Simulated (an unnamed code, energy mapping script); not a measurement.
# MnBr2: energy mapping under HSE06

How strongly do the moments of MnBr2 couple under HSE06? The plan is to run several orders and fit a Heisenberg model.

Main program and level: unnamed code; HSE06; plane waves, collinear spin, no spin–orbit coupling.

## (1) The starting structure

Symmetry: R-3m, No. 166, trigonal system. Conventional cell: a = 3.875 Å, b = 3.875 Å, c = 19.810 Å, α = 90.00°, β = 90.00°, γ = 120.00°. Mn has 6 Br at 2.70 Å nearest. Br has 3 Mn at 2.70 Å nearest. Farther neighbours and most contacts between anions are not listed.

Coordinates:

```cif
data_structure
_symmetry_space_group_name_H-M 'R-3m:H'
_symmetry_Int_Tables_number 166
_cell_length_a 3.8745
_cell_length_b 3.8745
_cell_length_c 19.8096
_cell_angle_alpha 90.000
_cell_angle_beta 90.000
_cell_angle_gamma 120.000
_cell_volume 257.54
loop_
_atom_site_label
_atom_site_type_symbol
_atom_site_symmetry_multiplicity
_atom_site_Wyckoff_symbol
_atom_site_fract_x
_atom_site_fract_y
_atom_site_fract_z
_atom_site_occupancy
Mn1 Mn 3 a 0.00000 0.00000 0.00000 1
Br1 Br 6 c 0.66667 0.33333 0.07594 1
```

The cell comes from a database of computed structures, and need not be the one that the compound takes in experiment.

Exact exchange localises the open shell without a U to choose, and it is dear.

## (2) Parallel start in cell A (6 atoms)

The parallel order is the zero of energy for this cell and mesh.

input.yaml reads:

```yaml
crystal:
  lattice:
    - [-3.874500466, 0.0, 0.0]
    - [0.0, 6.71083166, 0.0]
    - [1.937250233, -1.118471943, -6.603203142]
  atoms:
    - { symbol: Mn, position: [0.0, 0.0, 0.0], spin: 4.5 }
    - { symbol: Mn, position: [0.5, 0.5, 0.0], spin: 4.5 }
    - { symbol: Br, position: [0.88608644, 0.62869548, 0.77217288] }
    - { symbol: Br, position: [0.38608644, 0.12869548, 0.77217288] }
    - { symbol: Br, position: [0.61391356, 0.87130452, 0.22782712] }
    - { symbol: Br, position: [0.11391356, 0.37130452, 0.22782712] }
magnetization:
  spin_polarized: true
kpoints:
  mp_grid: { grid: [5, 3, 5] }
hamiltonian:
  xc: hse06
scf:
  occupations: { method: fermi_dirac, width: 0.05 }
output:
  eigenvalues: true
```

Command:

```
$ dft run input.yaml --threads 4 --pin off --max-ram 8192MiB --backend cpu --events-out ev --progress --plain --runs-dir out
```

Numbers of over 12 decimals in the logs are rounded to 6 here.

The program printed:

```text
Engine: dft, aarch64-unknown-linux-gnu
Pseudopotentials: kind: paw
Pseudopotential: Mn, paw, valence charge 15, recommended cutoff 420 eV (normal), Mn.paw
Pseudopotential: Br, paw, valence charge 7, recommended cutoff 420 eV (normal), Br.paw
Functional definition: HSE06
  parameter a = 0.25
  parameter omega = 0.11/bohr
  exchange = pbe_x - a*pbe_x_sr(omega) + a*exact_x_sr(omega)
  correlation = pbe_c
Crystal: 6 atoms, lattice volume = 171.691 Å³
Basis set: ecut = 420 eV, 3369 PW (Γ)
Bands: 41, of which v1, the nominal top of the filled ones, is band 29 counted from 1 (28 counted from 0)
Symmetry: 8 space group operations
Space group: R-3m (ITA 166), of the structure as read, at distance tolerance 5.6e-5 Å
Magnetic group: BNS 166.97 (UNI 1327), of the structure as read, at distance tolerance 5.6e-5 Å
k-points: 24 of 75
Non-local potential: Mn, projectors of the file, l = 0: 3, l = 1: 2, l = 2: 3, l = 3: 1
Non-local potential: Br, projectors of the file, l = 0: 2, l = 1: 2, l = 2: 2
PAW form: soft (Blöchl's): semilocal exchange-correlation on the pseudo side does not see the compensation charge
PAW frozen core: Mn, regenerated for the run's functional, and the local potential with it (the file was generated under x = pbe(κ = 0.804, μ = 0.219515), c = pbe(β = 0.066725))
PAW frozen core: Br, regenerated for the run's functional, and the local potential with it (the file was generated under x = pbe(κ = 0.804, μ = 0.219515), c = pbe(β = 0.066725))
PAW one-centre angular grid: Mn, 590 points (default); XC on 64 Gauss nodes
PAW one-centre angular grid: Br, 110 points (default); XC on 64 Gauss nodes
Initial density: superposition of atomic densities (chi_scale 0.1, normalization cell, long waves kept (reshape's long-wave potential 0.23 eV rms))
Starting moments: Σ|m| = 9 μB on 2 of 6 sites
Initial wavefunctions: pseudopotential atomic-orbital guess
Functional: x = pbe(κ = 0.804, μ = 0.219515), c = pbe(β = 0.066725), warm-up for x = pbe(κ = 0.804, μ = 0.219515) + 0.25 (exact − pbe) at short range (hse, ω = 0.207870 Å⁻¹), c = pbe(β = 0.066725); HSE06 as pw.x's `hse` composes it (authors' and Libxc's form: `xc: wpbeh`)
SCF iter   1: F=—  HF=-18962.290406 eV  |F-HF|=—  |Δ(HF+E_count)|=         —  Δρ=3.60e-1 (↑7.88e-2 ↓3.60e-1)  dr2=4.38e2  dr2_m=3.58e1  M=0.647 μB ∫|m|=1.453 μB  β_m=0.30  ethr=1.00e-1  ⟨swp⟩=6.1  Hψ=5870  notcnv=0
preconditioner: auto → Kerker (q_TF=auto, 2.277 Å⁻¹)  [metal: Δε(μ)=0.010 eV  Ē_g=9.632 eV  σ=0.050 eV  W_gap=0.05  n_scr=40 (ndim 8)  ℏωp=18.4 eV  f_vac=0.096  D(μ)=5.80/eV (n_scr^D=46)]
spin=Collinear: Kerker preconditioning applied to the charge; magnetization (m = ρ↑ − ρ↓) channel mixes plain (no charge-response kernel on spin).
SCF iter   2: F=—  HF=-18941.665823 eV  |F-HF|=—  |Δ(HF+E_count)|=    2.06e1  Δρ=9.51e-2 (↑7.17e-2 ↓9.51e-2)  dr2=2.94e1  dr2_m=1.11e0  M=9.426 μB ∫|m|=9.427 μB  β_m=1.00  ethr=1.00e-1  ⟨swp⟩=4.6  Hψ=5620  notcnv=0
SCF iter   3: F=—  HF=-18935.931795 eV  |F-HF|=—  |Δ(HF+E_count)|=    5.73e0  Δρ=5.83e-2 (↑1.92e-2 ↓5.83e-2)  dr2=6.89e0  dr2_m=8.16e-1  M=10.000 μB ∫|m|=10.001 μB  β_m=1.00  ethr=5.07e-2  ⟨swp⟩=4.0  Hψ=4551  notcnv=0
SCF iter   4: F=—  HF=-18934.366723 eV  |F-HF|=—  |Δ(HF+E_count)|=    1.57e0  Δρ=1.73e-2 (↑1.73e-2 ↓8.57e-3)  dr2=1.10e0  dr2_m=2.03e-1  M=10.000 μB ∫|m|=10.002 μB  β_m=0.30  ethr=1.19e-2  ⟨swp⟩=4.9  Hψ=5779  notcnv=0  defer=8
Mixer restart at iter 4: flushing history
spin-set hold released at iteration 4 (site moments contracting): the magnetisation degrees of freedom join the quasi-Newton model from the next iteration; the mixer history was flushed
SCF iter   5: F=—  HF=-18934.746832 eV  |F-HF|=—  |Δ(HF+E_count)|=   3.80e-1  Δρ=1.05e-2 (↑1.05e-2 ↓8.57e-3)  dr2=6.50e-1  dr2_m=1.12e-1  M=10.000 μB ∫|m|=10.002 μB  β_m=0.64  ethr=1.90e-3  ⟨swp⟩=3.4  Hψ=4182  notcnv=0  defer=9
SCF iter   6: F=—  HF=-18935.159617 eV  |F-HF|=—  |Δ(HF+E_count)|=   4.13e-1  Δρ=5.73e-3 (↑5.73e-3 ↓2.23e-3)  dr2=2.45e-1  dr2_m=9.60e-3  M=10.000 μB ∫|m|=10.002 μB  β_m=0.59  ethr=1.12e-3  ⟨swp⟩=4.8  Hψ=4931  notcnv=0  defer=17
SCF iter   7: F=—  HF=-18935.118858 eV  |F-HF|=—  |Δ(HF+E_count)|=   4.08e-2  Δρ=1.36e-3 (↑1.33e-3 ↓1.36e-3)  dr2=8.30e-2  dr2_m=2.37e-5  M=10.000 μB ∫|m|=10.002 μB  β_m=0.80  ethr=4.22e-4  ⟨swp⟩=4.2  Hψ=4592  notcnv=0  defer=13
SCF iter   8: F=—  HF=-18935.119383 eV  |F-HF|=—  |Δ(HF+E_count)|=   5.26e-4  Δρ=9.54e-4 (↑9.54e-4 ↓5.63e-4)  dr2=1.20e-2  dr2_m=1.80e-4  M=10.000 μB ∫|m|=10.002 μB  β_m=0.90  ethr=1.43e-4  ⟨swp⟩=4.8  Hψ=4677  notcnv=0  defer=15
iter 9 solved again at ethr=7.83e-7 eV; its pass at ethr=2.08e-5 eV (dr2=4.54e-4 eV) is discarded
[...]
SCF 1 stopped early in 10 iterations: F = -18935.123320 eV  dr2 = 1.25e-4
  greatest PAW one-centre occupation: 1.004 electrons in one spin orbital (limit 2), on the Mn atom at site 1 (counted from 0), in its partial waves of l = 1
Initial density: handed on by an earlier stage of this run
Starting moments: Σ|m| = 9 μB on 2 of 6 sites; this step starts from the density that it was given
Initial wavefunctions: those handed on with the density
Functional: x = pbe(κ = 0.804, μ = 0.219515) + 0.25 (exact − pbe) at short range (hse, ω = 0.207870 Å⁻¹), c = pbe(β = 0.066725); HSE06 as pw.x's `hse` composes it (authors' and Libxc's form: `xc: wpbeh`)
Exchange kernel: α = 0.2500, screened, ω = 0.2079 Å⁻¹, Wigner–Seitz truncation, v(0) = 1045.6892 eV·Å³, q-mesh 5×3×5, nearest image of the exchange supercell L = 19.37 Å, pair-density grid 25×45×45, without the augmentation charges, whose exchange is taken in its separable form by FFT convolution over the k-point mesh (the finest that the files' search goes to), smooth part of the exact exchange by density-matrix convolution
Frozen-core exchange: fock
SCF iter   1: F=—  HF=-18943.863757 eV  |F-HF|=—  |Δ(HF+E_count)|=         —  Δρ=7.47e-3 (↑6.52e-3 ↓7.47e-3)  dr2=9.79e-2  dr2_m=6.62e-2  M=10.000 μB ∫|m|=10.006 μB  β_m=0.30  ethr=2.15e-6  ⟨swp⟩=11.0  Hψ=10871  notcnv=0
preconditioner: auto → none  [insulator: Δε(μ)=4.100 eV  Ē_g=11.966 eV  σ=0.050 eV  W_gap=1.00  n_scr=40 (ndim 8)  ℏωp=18.4 eV  f_vac=0.122  D(μ)=0.00/eV (n_scr^D=0)]
SCF iter   2: F=—  HF=-18943.904153 eV  |F-HF|=—  |Δ(HF+E_count)|=   4.04e-2  Δρ=7.21e-3 (↑7.21e-3 ↓5.44e-3)  dr2=2.75e-2  dr2_m=5.63e-2  M=10.000 μB ∫|m|=10.006 μB  β_m=0.54  ethr=2.15e-6  ⟨swp⟩=4.8  Hψ=7347  notcnv=0  defer=1
SCF iter   3: F=—  HF=-18943.907182 eV  |F-HF|=—  |Δ(HF+E_count)|=   3.03e-3  Δρ=1.90e-3 (↑1.65e-3 ↓1.90e-3)  dr2=1.17e-3  dr2_m=4.53e-3  M=10.000 μB ∫|m|=10.006 μB  β_m=0.61  ethr=2.15e-6  ⟨swp⟩=4.2  Hψ=6413  notcnv=0  defer=1
SCF iter   4: F=—  HF=-18943.907636 eV  |F-HF|=—  |Δ(HF+E_count)|=   4.55e-4  Δρ=3.10e-4 (↑1.64e-4 ↓3.10e-4)  dr2=5.11e-4  dr2_m=2.60e-5  M=10.000 μB ∫|m|=10.006 μB  β_m=0.65  ethr=1.82e-6  ⟨swp⟩=3.8  Hψ=4450  notcnv=0  defer=4
SCF iter   5: F=—  HF=-18943.907473 eV  |F-HF|=—  |Δ(HF+E_count)|=   1.63e-4  Δρ=8.78e-5 (↑4.87e-5 ↓8.78e-5)  dr2=8.26e-5  dr2_m=3.14e-6  M=10.000 μB ∫|m|=10.006 μB  β_m=0.60  ethr=8.53e-7  ⟨swp⟩=3.5  Hψ=4317  notcnv=0  defer=5
SCF iter   6: F=-18943.907442 eV  HF=-18943.907448 eV  |F-HF|=5.73e-6  |Δ(HF+E_count)|=   2.53e-5  Δρ=2.89e-5 (↑2.89e-5 ↓1.98e-5)  dr2=6.19e-6  dr2_m=1.04e-7  M=10.000 μB ∫|m|=10.006 μB  ethr=1.36e-7  ⟨swp⟩=3.7  Hψ=4005  notcnv=0  defer=7
SCF 2 stopped early in 6 iterations: F = -18943.907442 eV  dr2 = 6.19e-6
  greatest PAW one-centre occupation: 1.006 electrons in one spin orbital (limit 2), on the Mn atom at site 1 (counted from 0), in its partial waves of l = 1
hybrid outer 1: dexx = +7.248e-2 eV, tail = 2.52e-4 eV
Exchange kernel: α = 0.2500, screened, ω = 0.2079 Å⁻¹, Wigner–Seitz truncation, v(0) = 1045.6892 eV·Å³, q-mesh 5×3×5, nearest image of the exchange supercell L = 19.37 Å, pair-density grid 25×45×45, without the augmentation charges, whose exchange is taken in its separable form by FFT convolution over the k-point mesh (the finest that the files' search goes to), smooth part of the exact exchange by density-matrix convolution
Frozen-core exchange: fock
SCF iter   1: F=—  HF=-18943.906981 eV  |F-HF|=—  |Δ(HF+E_count)|=         —  Δρ=1.04e-4 (↑1.04e-4 ↓2.84e-5)  dr2=1.05e-5  dr2_m=4.55e-6  M=10.000 μB ∫|m|=10.006 μB  β_m=0.30  ethr=2.17e-6  ⟨swp⟩=6.2  Hψ=5029  notcnv=0
preconditioner: auto → none  [insulator: Δε(μ)=4.074 eV  Ē_g=11.996 eV  σ=0.050 eV  W_gap=1.00  n_scr=40 (ndim 8)  ℏωp=18.4 eV  f_vac=0.128  D(μ)=0.00/eV (n_scr^D=0)]
SCF iter   2: F=—  HF=-18943.906988 eV  |F-HF|=—  |Δ(HF+E_count)|=   7.27e-6  Δρ=7.11e-5 (↑7.11e-5 ↓2.80e-5)  dr2=4.53e-6  dr2_m=2.73e-6  M=10.000 μB ∫|m|=10.006 μB  β_m=0.53  ethr=1.75e-8  ⟨swp⟩=4.5  Hψ=5038  notcnv=0  defer=3
SCF iter   3: F=—  HF=-18943.906989 eV  |F-HF|=—  |Δ(HF+E_count)|=   1.33e-6  Δρ=1.26e-5 (↑1.26e-5 ↓1.19e-5)  dr2=7.55e-7  dr2_m=2.85e-8  M=10.000 μB ∫|m|=10.006 μB  β_m=0.52  ethr=7.77e-9  ⟨swp⟩=3.9  Hψ=4902  notcnv=0  defer=4
SCF iter   4: F=-18943.906989 eV  HF=-18943.906989 eV  |F-HF|=4.12e-8  |Δ(HF+E_count)|=   4.81e-7  Δρ=6.02e-6 (↑6.02e-6 ↓4.13e-6)  dr2=8.52e-8  dr2_m=2.15e-8  M=10.000 μB ∫|m|=10.006 μB  ethr=1.20e-9  ⟨swp⟩=4.4  Hψ=4762  notcnv=0  defer=21
SCF 3 converged in 4 iterations: F = -18943.906989 eV  dr2 = 8.52e-8
hybrid outer 2: dexx = +4.847e-6 eV, tail = 4.75e-7 eV, Δε = 7.01e-3 eV (about 3.53e-4 eV left of the loop's levels)
this state was not tested for a lower state beside it, because the functional holds exact exchange (a hybrid, or Hartree-Fock), whose exchange loop this test does not read (fock_operator); the stability check (scf.self_checks: high) cannot read this state: a pseudopotential is PAW: the check reads norm-conserving sets alone
hybrid SCF converged: 2 outer / 10 inner (+10 warm-up), last move |dexx| = 4.85e-6 eV, tail = 4.75e-7 eV
Magnetization: 10.0000 μB (34.0000 up, 24.0000 down)
Absolute magnetization: 10.0053 μB (∫|ρ↑−ρ↓|, with the PAW one-centre terms)
Spin contamination: 0.0140 ħ² per cell (⟨S²⟩ above its minimum at these occupations)
Per-site moments (μB) at R_I (Å): [(4.570479, 1.112000), (4.570479, 1.112000), (0.072776, 1.112000), (0.072776, 1.112000), (0.072776, 1.112000), (0.072776, 1.112000)]
Free energy (F): -18943.906987 eV
Frozen-core exchange: fock
Harris-Foulkes:  -18943.906987 eV  (|F-HF|=4.12e-8)
Internal energy: -18943.906987 eV  (E = F + TS)
E sigma→0 (E₀):  -18943.906987 eV
Fermi energy:    5.012347 eV
--- Per-component energies (eV) ---
  E_band       = -974.276330
  E_kinetic    = 1127.236622
  E_local      = -7776.999951  (includes V_loc(G=0)·N_el)
  E_nonlocal   = 793.156751
  E_hartree    = 3188.997198
  E_xc         = -1008.437399
  E_vxc        = -554.622777  (∫ρ·V_xc dr)
  E_exx        = -187.155800  (= α·E_x^exact, valence–valence)
  E_paw        = -11696.662717  (= ΣΔE_a)
  E_vpaw       = -566.735397  (= ΣTr[D̂ρ^β])
  E_aug_tail   = -0.000020  (compensation charges beyond the density's cutoff)
  E_ewald      = -3382.195674
  E_core_change = -1.845997  (= ΣΔE_core)
  E_smearing   = -0.000000  (= −TS)
  E_closure    = -0.000000  (closes the sum)
  Σ components = -18943.906987   (vs F -18943.906987, Δ=0.00e0)
--- Band table (eV; the first three rows and the last of 48) ---
  k-point 0 ↑: bands = [... 25 lower, 0.6069, 0.7948, 1.9137, 1.9141, 1.9349, 2.3520, 2.7123, 2.9094, ... 8 higher]
  k-point 1 ↑: bands = [... 25 lower, 0.6732, 0.7628, 1.6375, 1.8935, 1.8939, 2.4955, 2.7550, 2.9271, ... 8 higher]
  k-point 2 ↑: bands = [... 25 lower, 0.7130, 0.7843, 1.0963, 1.8622, 1.8626, 2.7248, 2.8222, 2.9544, ... 8 higher]
  k-point 23 ↓: bands = [... 25 lower, 7.3948, 8.2759, 8.2895, 8.2990, 8.3664, 8.7297, 8.7464, 8.8836, ... 8 higher]
```

It took 1.9 min on 4 threads of Arm Neoverse V2, shared host; peak memory 4.6 GiB.

The column dr2 measures how far the density is from self-consistency, as an energy; F and HF (Harris–Foulkes) agree once it is small.

Spin moment in the sphere by atom:

```csv
atom,spin moment in the sphere (μB)
Mn1,4.57
Mn2,4.57
Br3,0.07
Br4,0.07
Br5,0.07
Br6,0.07
```

The run ends ferromagnetic.

## (3) Run 2 (compensated +−; cell A, 6 atoms)

This order reverses 4 of the 6 neighbours at 3.88 Å, counted for an average magnetic atom.

Edit input.yaml of step 2 so:

```diff
@@ -7,3 +7,3 @@
     - { symbol: Mn, position: [0.0, 0.0, 0.0], spin: 4.5 }
-    - { symbol: Mn, position: [0.5, 0.5, 0.0], spin: 4.5 }
+    - { symbol: Mn, position: [0.5, 0.5, 0.0], spin: -4.5 }
     - { symbol: Br, position: [0.88608644, 0.62869548, 0.77217288] }
```

The program printed:

```text
[...]
Crystal: 6 atoms, lattice volume = 171.691 Å³
Basis set: ecut = 420 eV, 3369 PW (Γ)
Bands: 41, of which v1, the nominal top of the filled ones, is band 29 counted from 1 (28 counted from 0)
Symmetry: 4 space group operations
[...]
k-points: 24 of 75
[...]
Starting moments: Σ|m| = 9 μB on 2 of 6 sites
Starting magnetic order: antiferromagnet; a translation exchanges its spin sublattices: spin-degenerate at every k-point
[...]
the translation (0.5, 0.5, 0) carries every atom to within crystal.symmetry.tolerance of an atom of its element with the starting moment reversed, but both spin channels are solved: under a hybrid functional one channel is solved only on norm-conserving pseudopotentials (hamiltonian.pseudopotentials.kind)
SCF iter   1: F=—  HF=-18962.367383 eV  |F-HF|=—  |Δ(HF+E_count)|=         —  Δρ=2.60e-1 (↑2.60e-1 ↓2.60e-1)  dr2=4.37e2  dr2_m=3.54e1  M=0.000 μB ∫|m|=1.358 μB  β_m=0.30  ethr=1.00e-1  ⟨swp⟩=6.1  Hψ=6026  notcnv=0
[...]
SCF iter   9: F=-18935.155268 eV  HF=-18935.155273 eV  |F-HF|=5.71e-6  |Δ(HF+E_count)|=   2.60e-4  Δρ=1.87e-4 (↑1.87e-4 ↓1.81e-4)  dr2=3.95e-5  dr2_m=3.82e-5  M=-0.000 μB ∫|m|=9.556 μB  ethr=2.29e-7  ⟨swp⟩=4.0  Hψ=5360  notcnv=0
SCF 1 stopped early in 9 iterations: F = -18935.155268 eV  dr2 = 3.95e-5
[...]
Frozen-core exchange: fock
SCF iter   1: F=—  HF=-18943.865891 eV  |F-HF|=—  |Δ(HF+E_count)|=         —  Δρ=7.64e-3 (↑7.64e-3 ↓7.64e-3)  dr2=1.10e-1  dr2_m=8.00e-2  M=0.000 μB ∫|m|=9.755 μB  β_m=0.30  ethr=6.82e-7  ⟨swp⟩=12.2  Hψ=12064  notcnv=0
[...]
SCF iter   6: F=-18943.910464 eV  HF=-18943.910468 eV  |F-HF|=4.57e-6  |Δ(HF+E_count)|=   1.79e-5  Δρ=2.04e-5 (↑2.03e-5 ↓2.04e-5)  dr2=5.20e-6  dr2_m=1.01e-7  M=0.000 μB ∫|m|=9.765 μB  ethr=1.01e-7  ⟨swp⟩=3.4  Hψ=3937  notcnv=0  defer=6
SCF 2 stopped early in 6 iterations: F = -18943.910464 eV  dr2 = 5.20e-6
[...]
hybrid outer 1: dexx = +7.650e-2 eV, tail = 2.62e-4 eV
[...]
Frozen-core exchange: fock
SCF iter   1: F=—  HF=-18943.909851 eV  |F-HF|=—  |Δ(HF+E_count)|=         —  Δρ=7.98e-5 (↑7.98e-5 ↓6.75e-5)  dr2=1.01e-5  dr2_m=4.30e-6  M=0.000 μB ∫|m|=9.765 μB  β_m=0.30  ethr=2.26e-6  ⟨swp⟩=6.2  Hψ=5048  notcnv=0
[...]
SCF iter   5: F=-18943.909861 eV  HF=-18943.909861 eV  |F-HF|=1.29e-8  |Δ(HF+E_count)|=   2.02e-8  Δρ=1.74e-6 (↑1.71e-6 ↓1.74e-6)  dr2=1.92e-8  dr2_m=2.75e-9  M=0.000 μB ∫|m|=9.765 μB  ethr=1.85e-10  ⟨swp⟩=4.6  Hψ=4674  notcnv=0  defer=27
SCF 3 converged in 5 iterations: F = -18943.909861 eV  dr2 = 1.92e-8
[...]
Magnetization: 0.0000 μB (29.0000 up, 29.0000 down)
Absolute magnetization: 9.7648 μB (∫|ρ↑−ρ↓|, with the PAW one-centre terms)
[...]
Per-site moments (μB) at R_I (Å): [(4.562101, 1.112000), (-4.562110, 1.112000), (-0.022614, 1.112000), (0.022619, 1.112000), (0.022619, 1.112000), (-0.022614, 1.112000)]
Free energy (F): -18943.909857 eV
Frozen-core exchange: fock
[...]
Internal energy: -18943.909857 eV  (E = F + TS)
E sigma→0 (E₀):  -18943.909857 eV
Fermi energy:    5.094486 eV
[...]
--- Band table (eV; the first three rows and the last of 48) ---
  k-point 0 ↑: bands = [... 25 lower, 1.9956, 2.0107, 2.6718, 2.7099, 7.3865, 7.5593, 8.1142, 8.2469, ... 8 higher]
  k-point 1 ↑: bands = [... 25 lower, 1.9756, 1.9761, 2.7365, 2.7377, 7.3694, 7.6892, 8.1193, 8.4507, ... 8 higher]
  k-point 2 ↑: bands = [... 25 lower, 1.9441, 1.9443, 2.7811, 2.8492, 7.3305, 7.7433, 8.1274, 8.6667, ... 8 higher]
  k-point 23 ↓: bands = [... 25 lower, 1.2810, 1.3882, 2.4522, 2.7171, 7.6225, 7.8397, 8.3176, 8.6464, ... 8 higher]
```

Run time: 1.9 min. Hardware: 4 threads; peak memory 4.6 GiB; 7.3 min of CPU time.

Spin moment in the sphere by atom:

```csv
atom,spin moment in the sphere (μB)
Mn1,4.56
Mn2,-4.56
Br3,-0.02
Br4,0.02
Br5,0.02
Br6,-0.02
```

The run ends antiferromagnetic, 1.43 meV a magnetic atom below the parallel order of its cell.

## (4) Mapping onto a Heisenberg model

Each energy difference is a sum of couplings weighted by the pairs that the order reverses. A few near shells are fitted to the differences by least squares. Energies are those extrapolated to zero occupation width, not the free energies F.

The orders side by side; each is measured from the parallel order in the same cell and on the same mesh:

```csv
order,atoms,energy (meV a magnetic atom),moments (μB),moments kept as typed,opposed neighbours at 3.88 Å
parallel,6,0.00,4.57,yes,0
compensated +−,6,-1.43,4.56,yes,4
```

Fitted to E = −Σ J e·e over ordered pairs of unit vectors (J > 0 favours parallel moments):

```csv
pair,distance (Å),neighbours,J (meV)
Mn–Mn,3.88,6,-0.179
```

These orders cannot tell some unfitted shells from fitted ones: the value at 3.88 Å holds J(3.88) + J(6.71); other unfitted shells add to the values wholly or in part. No temperature is drawn.

Limits of this fit: one energy difference fixes this value, which holds the part of every shell that the order reverses.

## (5) Against another level

The first set of orders, under PBE+U (4 eV), took 53 s of CPU time summed over its finished orders (seed run apart), these 14 min.

```csv
quantity,this set,first set
"J at 3.88 Å, meV",-0.179,-0.0861
```

The coupling that led in the first set goes from -0.0861 to -0.179 meV.

## (6) Summary of results

| Item | Value |
| --- | --- |
| lowest order tried | compensated +− |
| largest fitted value (a combination of shells), Mn–Mn at 3.88 Å | -0.179 meV |

In words: Of the orders tried, MnBr2 prefers the order “compensated +−” under HSE06, with 4 of 6 neighbours at 3.88 Å opposed. How the layers stack magnetically is not fixed by these couplings. Orders that were not tried, spirals among them, may lie lower. The largest fitted value is -0.18 meV, at 3.88 Å. It is a combination of shells that these orders cannot split, so neither its size nor its sign can be laid on that pair alone. The orders also reverse pairs at 6.71 and 6.97 Å, which are not fitted, so the fitted values hold their part too. No fitted order reverses the pairs at 7.75 Å, so their coupling is unknown and is set to zero in the model. 1 energy difference fixes 1 coupling with none to spare, so the fit tests nothing. In the fitted orders moments change by up to 0.18 % against the parallel run of the same cell, so their size stays put. With a near shell that the orders cannot separate, no temperature is given.

[Logs and program files are shortened in this print: banners, set-up blocks, solver, clock and traceback lines can be left out without a mark of their own.]

[Logs are printed without paths, hosts, clocks, repeated set-up lines and the standing remarks that a program may print on its own settings, such as how far it seeks lower states.]

[Hosts, paths, dates, database ids (printed as entryN), source tags and the programs' standing remarks are cut or masked in the printed files.]

[Where a cell is said to come from a database of computed structures, the database is the Materials Project.]
